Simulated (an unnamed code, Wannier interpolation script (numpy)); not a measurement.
# Strain and the Hall conductivities of CaIn

How sensitive is the Hall response of CaIn to the lattice?

Main program and level: unnamed code; PBE, plane waves, spinors with spin–orbit coupling; Wannier interpolation.

### Step 1. The structure

Symmetry: Pm-3m, No. 221, cubic system. Conventional cell: a = 3.843 Å, b = 3.843 Å, c = 3.843 Å, α = 90.00°, β = 90.00°, γ = 90.00°. Ca has 8 In at 3.33 Å nearest. Nearest to In lie 8 Ca at 3.33 Å. Farther neighbours are not listed.

The cell is taken from the Materials Project. The cell comes from a database of computed structures and need not be a phase that has been made.

### Step 2. Self-consistent run, the unnamed code

Without spin–orbit coupling the spin Hall conductivity of a non-magnetic crystal vanishes, so the run uses two-component states. It also sets the energy scale for the windows of the Wannier step. A path through the zone is solved too, as a test for the model.

The input, input.yaml:

```yaml
crystal:
  lattice:
    - [3.84336532, 0.0, 0.0]
    - [0.0, 3.84336532, 0.0]
    - [0.0, 0.0, 3.84336532]
  atoms:
    - { symbol: Ca, position: [0.0, 0.0, 0.0] }
    - { symbol: In, position: [0.5, 0.5, 0.5] }
kpoints:
  mp_grid: { grid: [6, 6, 6] }
  band_path:
    path:
      - [0.0, 0.0, 0.0]
      - [0.0, 0.5, 0.0]
      - [0.5, 0.5, 0.0]
      - [0.0, 0.0, 0.0]
      - [0.5, 0.5, 0.5]
      - [0.0, 0.5, 0.0]
    npoints: 15
scf:
  occupations: { method: fermi_dirac, width: 0.05 }
  n_extra_bands: 23
  max_iter: 120
hamiltonian:
  xc: pbe
magnetization:
  noncollinear: true
  spin_orbit: true
output:
  write_bands: true
  eigenvalues: true
checkpoint:
  write: ck
```

Launch:

```
$ dft run input.yaml --threads 4 --pin off --max-ram 9216MiB --backend cpu --events-out ev --progress --plain --runs-dir out
```

Numbers of over 12 decimals in the logs are rounded to 6 here.

What it wrote:

```text
scf.n_extra_bands = 23 over 23 filled bands (N_el = 23.0): the run solves 46 bands
Engine: dft, x86_64-unknown-linux-gnu
Pseudopotentials: kind: paw_fr
Pseudopotential: Ca, paw_fr, valence charge 10, recommended cutoff 420 eV (normal), Ca.paw#standard-fr
Pseudopotential: In, paw_fr, valence charge 13, recommended cutoff 420 eV (normal), In.paw#standard-fr
Functional definition: PBE
[...]
k-point 0: bands = [... 19 lower, 1.1802, 9.7756, 9.7756, 9.7756, 9.7756, 11.2418, 11.2418, 11.6966, ... 19 higher]
  k-point 1: bands = [... 19 lower, 1.4763, 8.6190, 8.6190, 9.8854, 9.8854, 10.9491, 10.9491, 11.1642, ... 19 higher]
  k-point 2: bands = [... 19 lower, 2.2991, 6.5020, 6.5020, 10.1355, 10.1355, 10.4510, 10.4510, 10.6044, ... 19 higher]
  k-point 19: bands = [... 19 lower, 6.1156, 7.0584, 7.0584, 7.3033, 7.3033, 7.3033, 7.3033, 12.0185, ... 19 higher]
[key lines of the parts left out:]
SCF converged after 7 iterations
Magnetization: |M| = 0.0000 μB,  M = (+0.0000, +0.0000, +0.0000) μB
Free energy (F): -7417.629660 eV
Fermi energy:    8.794613 eV
```

Elapsed: 5.7 s, on 4 threads of Intel Xeon Platinum 8488C (Sapphire Rapids), shared host; peak memory 0.59 GiB.

Numbers from this step:

```
Fermi energy : 8.795 eV
```

The run, held to time reversal, converged; its Fermi energy lies at 8.79 eV on this program's zero.

### Step 3. Overlaps and projections

The dense sums are done on a tight-binding model made from this coarse mesh. The frozen window covers the Fermi energy, where the model has to be best; the outer window reaches high to give the trial orbitals states to project on.

Trial orbitals: Ca 4s, Ca 4p, Ca 3d, In 5s and In 5p (26 spinor functions). The windows are counted from the Fermi energy of the run before: outer to 26.7 eV above it, frozen to 3.0 eV.

input.yaml, the sections that differ from step 2:

```yaml
kpoints:
  mp_grid: { grid: [6, 6, 6] }
checkpoint:
  read: ck
output:
  wannier:
    kmesh: [4, 4, 4]
    projections:
      - { species: Ca, l: s, shell: 4 }
      - { species: Ca, l: p, shell: 4 }
      - { species: Ca, l: d, shell: 3 }
      - { species: In, l: s, shell: 5 }
      - { species: In, l: p, shell: 5 }
    seedname: w
    disentanglement: { window: [1.03, 35.53], frozen_window: [1.03, 11.79] }
# crystal, scf, hamiltonian, magnetization: as in step 2
```

What it wrote:

```text
Ca: the file doesn't list 3d, so it is added from the neutral free atom; the dataset's partial waves leave at most 8.5e-3 of an orbital's norm unspanned inside its sphere
Ca: the file doesn't list 4p, so it is added from the neutral free atom; the dataset's partial waves leave at most 1.1e-3 of an orbital's norm unspanned inside its sphere
[...]
Crystal: 2 atoms, lattice volume = 56.772 Å³
[...]
k-point 0: bands = [... 19 lower, 1.1802, 9.7757, 9.7757, 9.7757, 9.7757, 11.2418, 11.2418, 11.6966, ... 19 higher]
  k-point 1: bands = [... 19 lower, 1.4763, 8.6190, 8.6190, 9.8854, 9.8854, 10.9491, 10.9491, 11.1642, ... 19 higher]
  k-point 2: bands = [... 19 lower, 2.2991, 6.5020, 6.5020, 10.1355, 10.1355, 10.4510, 10.4510, 10.6044, ... 19 higher]
  k-point 19: bands = [... 19 lower, 6.1156, 7.0584, 7.0584, 7.3033, 7.3033, 7.3033, 7.3033, 12.0185, ... 19 higher]
[key lines of the parts left out:]
SCF converged after 2 iterations
Magnetization: |M| = 0.0000 μB,  M = (+0.0000, +0.0000, +0.0000) μB
Free energy (F): -7417.629660 eV
Fermi energy:    8.794627 eV
```

Elapsed: 10 s, on 4 threads; peak memory 0.74 GiB.

The run warns that some states missed the solver's threshold; the test on the path below shows whether that reached the model.

The run wrote the overlaps, projections and energies for the next step.

### Step 4. Interpolation on dense meshes

Now the model is summed over the zone. Several meshes show the convergence; the finer ones use the symmetry of the state to skip equivalent points.

A script picks the subspace from the projections, lowers the spread by a short descent, and takes spin and orbital operators from the orthonormalised projections. Pairs of states closer than 0.02 eV are damped in the spin and orbital sums (the key broadening serves the optics alone). Meshes are rounded to multiples of the Wannier mesh, and the results are averaged over the point group, which imposes its zeros and equalities. The tops of the windows are set anew from the energies on the Wannier mesh. 

The input, berry.in:

```
seed = w
model = projections
fermi_energy = 8.79461
temperature = 300
threads = 4
electrons = 5
meshes = 24 24 24  56 56 56  80 80 80
reduce_mesh = true
outer_window = 1.03 32.75
frozen_window = 1.03 11.79
subspace_iterations = 15
spread_steps = 150
start = atomic
broadening = 0.05
bands_file = bands.tsv
path = 0 0 0  0 0.5 0  0.5 0.5 0  0 0 0  0.5 0.5 0.5  0 0.5 0
check_window = 1.5
```

Launch:

```
$ python berry.py berry.in
```

What it wrote:

```text
Wannier interpolation of Berry-phase quantities

 bands 80, functions 26, k-points 64 (4 4 4), neighbours 6
 states in the outer window: 50 to 58; frozen: 8 to 12
 subspace: Omega_I = 33.2992 A^2 after 15 iterations; least singular value of the projections 1.30e-01; spread descent 28 steps; share on the trial orbitals 0.9861
 total spread 55.4978 A^2
   n      centre (A)                     spread (A^2)
   1    0.0000    0.0000    0.0000     2.3864
   2    0.0000    0.0000    0.0000     2.3864
   3    0.0000    0.0000    0.0000     3.0301
   4    0.0000    0.0000    0.0000     3.0301
   5    0.0000    0.0000    0.0000     3.0301
   6    0.0000    0.0000    0.0000     3.0301
[...]
sums are averaged over 96 operations of the point group (48 with time reversal)
 Fermi level of the model for 5 electrons at 300 K: 8.5720 eV (-223 meV from the typed one)

 bands on the path within 1.5 eV of the Fermi level: miss against the run's own, r.m.s. 25.7 meV, largest 76 meV (542 levels)
 model ready after 5 s

 anomalous Hall conductivity at the Fermi level (S/cm)
   mesh            T = 0: yz          zx          xy    |  T: yz          zx          xy       seconds   points summed
   24   24   24          0.0         0.0         0.0  |         0.0         0.0         0.0       5.1     13824
   56   56   56          0.0         0.0         0.0  |         0.0         0.0         0.0       2.9      7680
   80   80   80          0.0         0.0         0.0  |         0.0         0.0         0.0       6.7     18304
 mesh 24 24 24: spin Hall z:xy x:yz y:zx      24.9      24.9      24.9; orbital     324.9     324.9     324.9; Nernst   0.000   0.000   0.000
 mesh 56 56 56: spin Hall z:xy x:yz y:zx      57.3      57.3      57.3; orbital     330.5     330.5     330.5; Nernst   0.000   0.000   0.000
 mesh 80 80 80: spin Hall z:xy x:yz y:zx      48.7      48.7      48.7; orbital     325.6     325.6     325.6; Nernst   0.000   0.000   0.000
 largest part removed by the averaging on the shifted mesh 24 24 24 (noise of model and mesh): ahc 0, shc 25, ohc 21

 at the Fermi level, T = 300 K: states below 4.999, density of states 0.902 /eV a cell
[...]
plasma energies xx yy zz (eV):    6.193    6.193    6.193
[...]
spin Hall conductivity ((hbar/e) S/cm); rows current, columns field
   x         0.0        0.0        0.0
             0.0        0.0       48.7
             0.0      -48.7        0.0
   y         0.0        0.0      -48.7
             0.0        0.0        0.0
            48.7        0.0        0.0
   z         0.0       48.7        0.0
           -48.7        0.0        0.0
             0.0        0.0        0.0
 orbital (atom-centred) Hall conductivity ((hbar/e) S/cm); rows current, columns field
   x         0.0        0.0        0.0
             0.0        0.0      325.6
             0.0     -325.6        0.0
   y         0.0        0.0     -325.6
             0.0        0.0        0.0
           325.6        0.0        0.0
   z         0.0      325.6        0.0
          -325.6        0.0        0.0
             0.0        0.0        0.0
[...]
done after 20 s
```

It took 20 s on 4 threads; peak memory 0.24 GiB; 64 s of CPU time.

Counting electrons on the dense mesh moves the Fermi energy by -223 meV from the typed one; the mesh and smearing of the self-consistent run and the miss of the model all enter. All sums of the script use the moved value.

The model follows the run's bands within 1.5 eV of the Fermi energy to 26 meV r.m.s. and 76 meV at worst, inside the 50 and 400 meV that were set as limits.

On the meshes from coarse to fine the spin Hall component z:xy at 300 K reads 25, 57 and 49 (hbar/e) S/cm. The last step changes it by about 18 %, so the sum is not converged.

T = 300 K, mesh [80, 80, 80]. Spin Hall conductivity, z:xy = x:yz = y:zx against shift of the Fermi energy, zero at the neutral filling:

```
shift of the Fermi energy (eV)  spin Hall conductivity, z:xy = x:yz = y:zx ((hbar/e) S/cm)
                         -1.50                                                       -60.2
                         -1.35                                                        -102
                         -1.20                                                       -11.1
                         -1.05                                                        58.2
                         -0.95                                                        76.1
                         -0.80                                                        88.7
                         -0.65                                                        93.5
                         -0.50                                                        93.7
                         -0.35                                                        89.2
                         -0.20                                                        77.9
                         -0.05                                                        57.6
                          0.00                                                        48.7
                          0.05                                                          38
                          0.20                                                         1.2
                          0.35                                                       -24.9
                          0.50                                                       -37.5
                          0.65                                                         -45
                          0.80                                                       -48.3
                          0.95                                                       -46.6
                          1.05                                                       -40.6
                          1.20                                                       -11.9
                          1.35                                                        -3.2
                          1.50                                                         5.1
```

### Step 5. SCF on spinors, the unnamed code

The cell is changed (volume strain +0.060, counted from the unstrained cell), and the chain is run anew.

The cell differs from the one that the last finished run ended in (a 3.843 → 3.919 Å, b 3.843 → 3.919 Å, c 3.843 → 3.919 Å).

input.yaml, the sections that differ from step 3:

```yaml
crystal:
  lattice:
    - [3.91874456, 0.0, 0.0]
    - [0.0, 3.91874456, 0.0]
    - [0.0, 0.0, 3.91874456]
  atoms:
    - { symbol: Ca, position: [0.0, 0.0, 0.0] }
    - { symbol: In, position: [0.5, 0.5, 0.5] }
kpoints:
  mp_grid: { grid: [6, 6, 6] }
  band_path:
    path:
      - [0.0, 0.0, 0.0]
      - [0.0, 0.5, 0.0]
      - [0.5, 0.5, 0.0]
      - [0.0, 0.0, 0.0]
      - [0.5, 0.5, 0.5]
      - [0.0, 0.5, 0.0]
    npoints: 15
output:
  write_bands: true
  eigenvalues: true
checkpoint:
  write: ck
# scf, hamiltonian, magnetization: as in step 3
```

Launch:

```
$ dft run input.yaml --threads 4 --pin off --max-ram 9216MiB --backend cpu --events-out ev --progress --plain --runs-dir out
```

What it wrote:

```text
[...]
Crystal: 2 atoms, lattice volume = 60.178 Å³
Basis set: ecut = 420 eV, 1189 PW (Γ)
Bands: 46, of which v1, the nominal top of the filled ones, is band 23 counted from 1 (22 counted from 0)
Symmetry: 48 space group operations + 48 with time reversal
[...]
k-points: 20 of 216
Projection manifold: j_resolved (fully-relativistic pseudo-atomic orbitals)
[...]
k-point 0: bands = [... 19 lower, 0.7817, 9.1643, 9.1643, 9.1643, 9.1643, 10.4724, 10.4724, 10.9087, ... 19 higher]
  k-point 1: bands = [... 19 lower, 1.0603, 7.9924, 7.9924, 9.2711, 9.2711, 10.2226, 10.2226, 10.4316, ... 19 higher]
  k-point 2: bands = [... 19 lower, 1.8311, 5.9376, 5.9376, 9.5143, 9.5143, 9.7719, 9.7719, 9.9211, ... 19 higher]
  k-point 19: bands = [... 19 lower, 5.3565, 6.5633, 6.5633, 6.7985, 6.7985, 6.7985, 6.7985, 11.1942, ... 19 higher]
[key lines of the parts left out:]
SCF converged after 7 iterations
Magnetization: |M| = 0.0000 μB,  M = (+0.0000, +0.0000, +0.0000) μB
Free energy (F): -7417.621018 eV
Fermi energy:    8.143400 eV
```

It took 6.1 s on 4 threads; peak memory 0.57 GiB.

Numbers from this step:

* Fermi energy: 8.143 eV

The run, held to time reversal, converged; its Fermi energy lies at 8.14 eV on this program's zero.

### Step 6. Overlaps and projections

The Wannier step is made anew for this run.

Trial orbitals: Ca 4s, Ca 4p, Ca 3d, In 5s and In 5p (26 spinor functions). The windows are counted from the Fermi energy of the run before: outer to 25.7 eV above it, frozen to 3.0 eV.

input.yaml, the sections that differ from step 5:

```yaml
kpoints:
  mp_grid: { grid: [6, 6, 6] }
checkpoint:
  read: ck
output:
  wannier:
    kmesh: [4, 4, 4]
    projections:
      - { species: Ca, l: s, shell: 4 }
      - { species: Ca, l: p, shell: 4 }
      - { species: Ca, l: d, shell: 3 }
      - { species: In, l: s, shell: 5 }
      - { species: In, l: p, shell: 5 }
    seedname: w
    disentanglement: { window: [0.63, 33.86], frozen_window: [0.63, 11.14] }
# crystal, scf, hamiltonian, magnetization: as in step 5
```

What it wrote:

```text
[...]
Crystal: 2 atoms, lattice volume = 60.178 Å³
Basis set: ecut = 420 eV, 1189 PW (Γ)
Bands: 46, of which v1, the nominal top of the filled ones, is band 23 counted from 1 (22 counted from 0)
Symmetry: 48 space group operations + 48 with time reversal
[...]
k-points: 20 of 216
Projection manifold: j_resolved (fully-relativistic pseudo-atomic orbitals)
[...]
k-point 0: bands = [... 19 lower, 0.7817, 9.1643, 9.1643, 9.1643, 9.1643, 10.4724, 10.4724, 10.9087, ... 19 higher]
  k-point 1: bands = [... 19 lower, 1.0603, 7.9924, 7.9924, 9.2711, 9.2711, 10.2226, 10.2226, 10.4316, ... 19 higher]
  k-point 2: bands = [... 19 lower, 1.8312, 5.9376, 5.9376, 9.5144, 9.5144, 9.7719, 9.7719, 9.9211, ... 19 higher]
  k-point 19: bands = [... 19 lower, 5.3566, 6.5633, 6.5633, 6.7985, 6.7985, 6.7985, 6.7985, 11.1942, ... 19 higher]
[key lines of the parts left out:]
SCF converged after 2 iterations
Magnetization: |M| = 0.0000 μB,  M = (+0.0000, +0.0000, +0.0000) μB
Free energy (F): -7417.621018 eV
Fermi energy:    8.143416 eV
```

The job ended after 13 s (4 threads; peak memory 0.74 GiB).

The run warns that some states missed the solver's threshold; the test on the path below shows whether that reached the model.

The run wrote the overlaps, projections and energies for the next step.

### Step 7. Sums over the zone

The script again builds its own model from the overlaps and sums it.

The input, berry.in:

```
seed = w
model = projections
fermi_energy = 8.14340
temperature = 300
threads = 4
electrons = 5
meshes = 24 24 24  52 52 52  80 80 80
reduce_mesh = true
outer_window = 0.63 31.06
frozen_window = 0.63 11.14
subspace_iterations = 15
spread_steps = 150
start = atomic
broadening = 0.05
bands_file = bands.tsv
path = 0 0 0  0 0.5 0  0.5 0.5 0  0 0 0  0.5 0.5 0.5  0 0.5 0
check_window = 1.5
```

Launch:

```
$ python berry.py berry.in
```

What it wrote:

```text
Wannier interpolation of Berry-phase quantities

 bands 80, functions 26, k-points 64 (4 4 4), neighbours 6
 states in the outer window: 50 to 58; frozen: 8 to 14
 subspace: Omega_I = 34.1886 A^2 after 15 iterations; least singular value of the projections 1.44e-01; spread descent 28 steps; share on the trial orbitals 0.9868
 total spread 57.3970 A^2
   n      centre (A)                     spread (A^2)
   1    0.0000    0.0000    0.0000     2.4630
   2    0.0000    0.0000    0.0000     2.4630
   3    0.0000    0.0000    0.0000     3.1736
   4    0.0000    0.0000    0.0000     3.1736
   5    0.0000    0.0000    0.0000     3.1734
   6    0.0000    0.0000    0.0000     3.1734
[...]
sums are averaged over 96 operations of the point group (48 with time reversal)
 Fermi level of the model for 5 electrons at 300 K: 7.9576 eV (-186 meV from the typed one)

 bands on the path within 1.5 eV of the Fermi level: miss against the run's own, r.m.s. 26.7 meV, largest 85 meV (566 levels)
 model ready after 5 s

 anomalous Hall conductivity at the Fermi level (S/cm)
   mesh            T = 0: yz          zx          xy    |  T: yz          zx          xy       seconds   points summed
   24   24   24          0.0         0.0         0.0  |         0.0         0.0         0.0       5.0     13824
   52   52   52          0.0         0.0         0.0  |         0.0         0.0         0.0       2.0      5376
   80   80   80          0.0         0.0         0.0  |         0.0         0.0         0.0       6.5     18304
 mesh 24 24 24: spin Hall z:xy x:yz y:zx      33.7      33.7      33.7; orbital     292.5     292.5     292.5; Nernst   0.000   0.000   0.000
 mesh 52 52 52: spin Hall z:xy x:yz y:zx      74.3      74.3      74.3; orbital     307.6     307.6     307.6; Nernst   0.000   0.000   0.000
 mesh 80 80 80: spin Hall z:xy x:yz y:zx      58.6      58.6      58.6; orbital     300.7     300.7     300.7; Nernst   0.000   0.000   0.000
 largest part removed by the averaging on the shifted mesh 24 24 24 (noise of model and mesh): ahc 0, shc 20, ohc 17

 at the Fermi level, T = 300 K: states below 4.999, density of states 0.937 /eV a cell
[...]
plasma energies xx yy zz (eV):    6.086    6.086    6.086
[...]
spin Hall conductivity ((hbar/e) S/cm); rows current, columns field
   x         0.0        0.0        0.0
             0.0        0.0       58.6
             0.0      -58.6        0.0
   y         0.0        0.0      -58.6
             0.0        0.0        0.0
            58.6        0.0        0.0
   z         0.0       58.6        0.0
           -58.6        0.0        0.0
             0.0        0.0        0.0
 orbital (atom-centred) Hall conductivity ((hbar/e) S/cm); rows current, columns field
   x         0.0        0.0        0.0
             0.0        0.0      300.7
             0.0     -300.7        0.0
   y         0.0        0.0     -300.7
             0.0        0.0        0.0
           300.7        0.0        0.0
   z         0.0      300.7        0.0
          -300.7        0.0        0.0
             0.0        0.0        0.0
[...]
done after 18 s
```

Wall time 18 s (4 threads); peak memory 0.24 GiB; 60 s of CPU time.

Counting electrons on the dense mesh moves the Fermi energy by -186 meV from the typed one; the mesh and smearing of the self-consistent run and the miss of the model all enter. All sums of the script use the moved value.

The model follows the run's bands within 1.5 eV of the Fermi energy to 27 meV r.m.s. and 85 meV at worst, inside the 50 and 400 meV that were set as limits.

On the meshes from coarse to fine the spin Hall component z:xy at 300 K reads 34, 74 and 59 (hbar/e) S/cm. The last step changes it by about 27 %, so the sum is not converged.

[end of part 1 of 2]

[Logs and program files are shortened in this print: banners, set-up blocks, solver, clock and traceback lines can be left out without a mark of their own.]

[Logs are printed without paths, hosts, clocks, repeated set-up lines and the standing remarks that a program may print on its own settings, such as how far it seeks lower states.]

[Hosts, paths, dates, database ids (printed as entryN), source tags and the programs' standing remarks are cut or masked in the printed files.]

[Where a cell is said to come from a database of computed structures, the database is the Materials Project.]

[Lattice constants of own cells that a recipe calls measured were typed without a cited source.]
